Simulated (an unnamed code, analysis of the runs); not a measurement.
**A single-molecule junction: 4,4'-bipyridine, between Au (111) faces with pyramids**

Wanted: the relaxed junction, T(E), conductance and thermopower.

The experiment to be reproduced. Break junctions of 4,4'-bipyridine on gold show two conductance states, at 1.6 × 10⁻⁴ and 6 × 10⁻⁴ G0 (Quek et al., Nat. Nanotechnol. (2009), arXiv:0901.1139).

Method: DFT PBE, plane waves, PAW; relaxation of a junction, electrodes held but for their tips, in the first sound run; inputs show where later runs differ, in the unnamed code.

## 1. The structure

The cell holds 109 atoms: 89 Au, 2 N, 10 C and 8 H. Cell: a = 8.825 Å, b = 8.825 Å, c = 40.023 Å, α = 90.0°, β = 90.0°, γ = 60.0°. Electrodes: Au (111) 3x3 face with a four-atom pyramid; the apex atoms were set 11.538 Å apart; the free molecule is c1cc(-c2ccncc2)ccn1. Regions: lower lead, 49 atoms (49 Au); bridge, 20 atoms (2 N, 10 C and 8 H); upper lead, 40 atoms (40 Au). The structure is stacked along c, and the current runs across the ab planes.

## 2. Relaxation of the scattering region

The bridge and the electrodes' tips relax, while 81 atoms stay at the lead's spacing, so that the ends still repeat as a lead.

The input, input.yaml:

```yaml
crystal:
  lattice:
    - [8.8246926292, 0.0, 0.0]
    - [4.4123463146, 7.6424079975, 0.0]
    - [0.0, 0.0, 40.022934453]
  atoms:
    - { symbol: Au, position: [0.5, 0.5, 0.0] }
    - { symbol: Au, position: [0.5, 0.833333333, 0.0] }
    - { symbol: Au, position: [0.5, 0.166666667, 0.0] }
    - { symbol: Au, position: [0.833333333, 0.5, 0.0] }
    - { symbol: Au, position: [0.833333333, 0.833333333, 0.0] }
    - { symbol: Au, position: [0.833333333, 0.166666667, 0.0] }
    - { symbol: Au, position: [0.166666667, 0.5, 0.0] }
    - { symbol: Au, position: [0.166666667, 0.833333333, 0.0] }
    - { symbol: Au, position: [0.166666667, 0.166666667, 0.0] }
    - { symbol: Au, position: [0.611111111, 0.611111111, 0.060010021] }
    - { symbol: Au, position: [0.611111111, 0.944444444, 0.060010021] }
    - { symbol: Au, position: [0.611111111, 0.277777778, 0.060010021] }
    - { symbol: Au, position: [0.944444444, 0.611111111, 0.060010021] }
    - { symbol: Au, position: [0.944444444, 0.944444444, 0.060010021] }
    - { symbol: Au, position: [0.944444444, 0.277777778, 0.060010021] }
    - { symbol: Au, position: [0.277777778, 0.611111111, 0.060010021] }
    - { symbol: Au, position: [0.277777778, 0.944444444, 0.060010021] }
    - { symbol: Au, position: [0.277777778, 0.277777778, 0.060010021] }
    - { symbol: Au, position: [0.722222222, 0.722222222, 0.120020041] }
    - { symbol: Au, position: [0.722222222, 0.055555556, 0.120020041] }
    - { symbol: Au, position: [0.722222222, 0.388888889, 0.120020041] }
    - { symbol: Au, position: [0.055555556, 0.722222222, 0.120020041] }
    - { symbol: Au, position: [0.055555556, 0.055555556, 0.120020041] }
    - { symbol: Au, position: [0.055555556, 0.388888889, 0.120020041] }
    - { symbol: Au, position: [0.388888889, 0.722222222, 0.120020041] }
    - { symbol: Au, position: [0.388888889, 0.055555556, 0.120020041] }
    - { symbol: Au, position: [0.388888889, 0.388888889, 0.120020041] }
    - { symbol: Au, position: [0.833333333, 0.833333333, 0.180030062] }
    - { symbol: Au, position: [0.833333333, 0.166666667, 0.180030062] }
    - { symbol: Au, position: [0.833333333, 0.5, 0.180030062] }
[... 19 lines left out ...]
    - { symbol: "N", position: [0.500000661, 0.499997952, 0.411200192] }
    - { symbol: C, position: [0.350070824, 0.56862764, 0.428912367] }
    - { symbol: C, position: [0.343456455, 0.571436543, 0.463529747] }
    - { symbol: C, position: [0.500001497, 0.499995894, 0.481629274] }
    - { symbol: C, position: [0.656546092, 0.428555989, 0.463529614] }
    - { symbol: C, position: [0.649930785, 0.431367015, 0.42891224] }
    - { symbol: C, position: [0.500001848, 0.499995996, 0.518370727] }
    - { symbol: C, position: [0.585106346, 0.571436611, 0.53647023] }
    - { symbol: C, position: [0.581300989, 0.568627721, 0.571087609] }
    - { symbol: "N", position: [0.500001045, 0.499997989, 0.588799808] }
    - { symbol: C, position: [0.418701791, 0.431366989, 0.571087788] }
    - { symbol: C, position: [0.414897217, 0.428556084, 0.536470414] }
    - { symbol: H, position: [0.231054721, 0.62353869, 0.414106713] }
    - { symbol: H, position: [0.21757933, 0.630255364, 0.476049649] }
    - { symbol: H, position: [0.782423514, 0.36973672, 0.476049376] }
    - { symbol: H, position: [0.768946576, 0.376457217, 0.414106462] }
    - { symbol: H, position: [0.652164829, 0.630255221, 0.523950346] }
    - { symbol: H, position: [0.645406145, 0.623538714, 0.585893248] }
    - { symbol: H, position: [0.354596138, 0.376457025, 0.585893611] }
    - { symbol: H, position: [0.347839007, 0.369736769, 0.52395068] }
[... 32 lines left out ...]
    - { symbol: Au, position: [0.722222222, 0.055555556, 0.939989979] }
    - { symbol: Au, position: [0.722222222, 0.388888889, 0.939989979] }
    - { symbol: Au, position: [0.055555556, 0.722222222, 0.939989979] }
    - { symbol: Au, position: [0.055555556, 0.055555556, 0.939989979] }
    - { symbol: Au, position: [0.055555556, 0.388888889, 0.939989979] }
    - { symbol: Au, position: [0.388888889, 0.722222222, 0.939989979] }
    - { symbol: Au, position: [0.388888889, 0.055555556, 0.939989979] }
    - { symbol: Au, position: [0.388888889, 0.388888889, 0.939989979] }
kpoints:
  mp_grid: { grid: [2, 2, 1] }
scf:
  occupations: { method: fermi_dirac, width: 0.1 }
hamiltonian:
  xc: pbe
relax:
  constraints:
    - { sites: [0, 1, 2, 3, 4, 5, 6, 7, 8, 9, 10, 11, 12, 13, 14, 15, 16, 17, 18, 19, 20, 21, 22, 23, 24, 25, 26, 27, 28, 29, 30, 31, 32, 33, 34, 35, 36, 37, 38, 39, 40, 41, 42, 43, 44, 73, 74, 75, 76, 77, 78, 79, 80, 81, 82, 83, 84, 85, 86, 87, 88, 89, 90, 91, 92, 93, 94, 95, 96, 97, 98, 99, 100, 101, 102, 103, 104, 105, 106, 107, 108] }
  f_tol: 0.05
  max_steps: 35
```

Started as:

```console
$ dft run input.yaml --threads 16 --pin off --max-ram 61440MiB --backend cuda --events-out ev --progress --plain --runs-dir out
```

Then come: transmission; landauer integrals; the molecule alone.

Q: Predict the conductance, PBE.

The junction conducts 0.0222 G₀ at 300 K; the nearest peak of T(E) above 0.3 on either side, where the window holds one (others may lie past its ends), lies 0.17 eV above the Fermi level. The computed conductance of 0.022 G₀ stands against 1.6e-4 to 6.0e-4 G₀ measured, 37 times the nearest measured value. One ideal geometry is set against a histogram over many junctions.

* HOMO-LUMO gap of the free, neutral molecule: 3.36 eV
* conductance, PBE: 0.0222 G₀ (one error term of 157 %, so a rough value at best)
* thermopower, PBE: -173 μV/K (rough, as the conductance is)

A plain interpolation of the computed T(E) gives 0.0229 G₀ for that run; the program's 0.0222 G₀ comes from its own average, which also places band edges between the computed energies. The thermopower is negative: weighted over the thermal window, the transmission is larger above the Fermi level than below it, as where empty levels of the molecule and its contacts carry the current. A peak of T(E) lies close to the Fermi level, so the values hang on its place, which a semilocal functional gives only roughly, and a spin-polarised solution was not tried. The mesh of 6 × 6 points across the current is coarse: where the lead's channel count steps, T(E) can show bumps that belong to the mesh. Transport is coherent and elastic here: the atoms are frozen, so scattering by vibrations plays no part. Neighbouring rings are twisted by up to 23°; a twist weakens the π coupling, and this is one conformer of several. The free region is short: held atoms still bear up to 0.6 eV/Å after a relaxation. Spin-orbit coupling is left out, which matters for the bands of heavy atoms. One term of the program's error estimate for a conductance, of a junction or of the perfect wire, reaches 157 % in this session. A cell with an odd number of electrons ran without spin; a level of the scatterer near the Fermi level could split if spin were allowed.

Measured cost of this study's runs, whether or not they are used above (unnamed code, PBE, cutoff 420 eV), all on 1 × NVIDIA GB200 with 16 threads of Arm Neoverse V2, shared host:

| run | formula | atoms | k-mesh | wall time |
| --- | --- | --- | --- | --- |
| relaxation of atoms | H4C5N | 20 | 1×1×1 | 4.6 s |
| relaxation of atoms | H8Au89C10N2 | 109 | 2×2×1 | 20 s |
| SCF, transmission and DOS | H8Au89C10N2 | 109 | 4×4×1 | 9.3 min |

[Logs are printed without paths, hosts, clocks, repeated set-up lines and the standing remarks that a program may print on its own settings, such as how far it seeks lower states.]

[Hosts, paths, dates, database ids (printed as entryN), source tags and the programs' standing remarks are cut or masked in the printed files.]
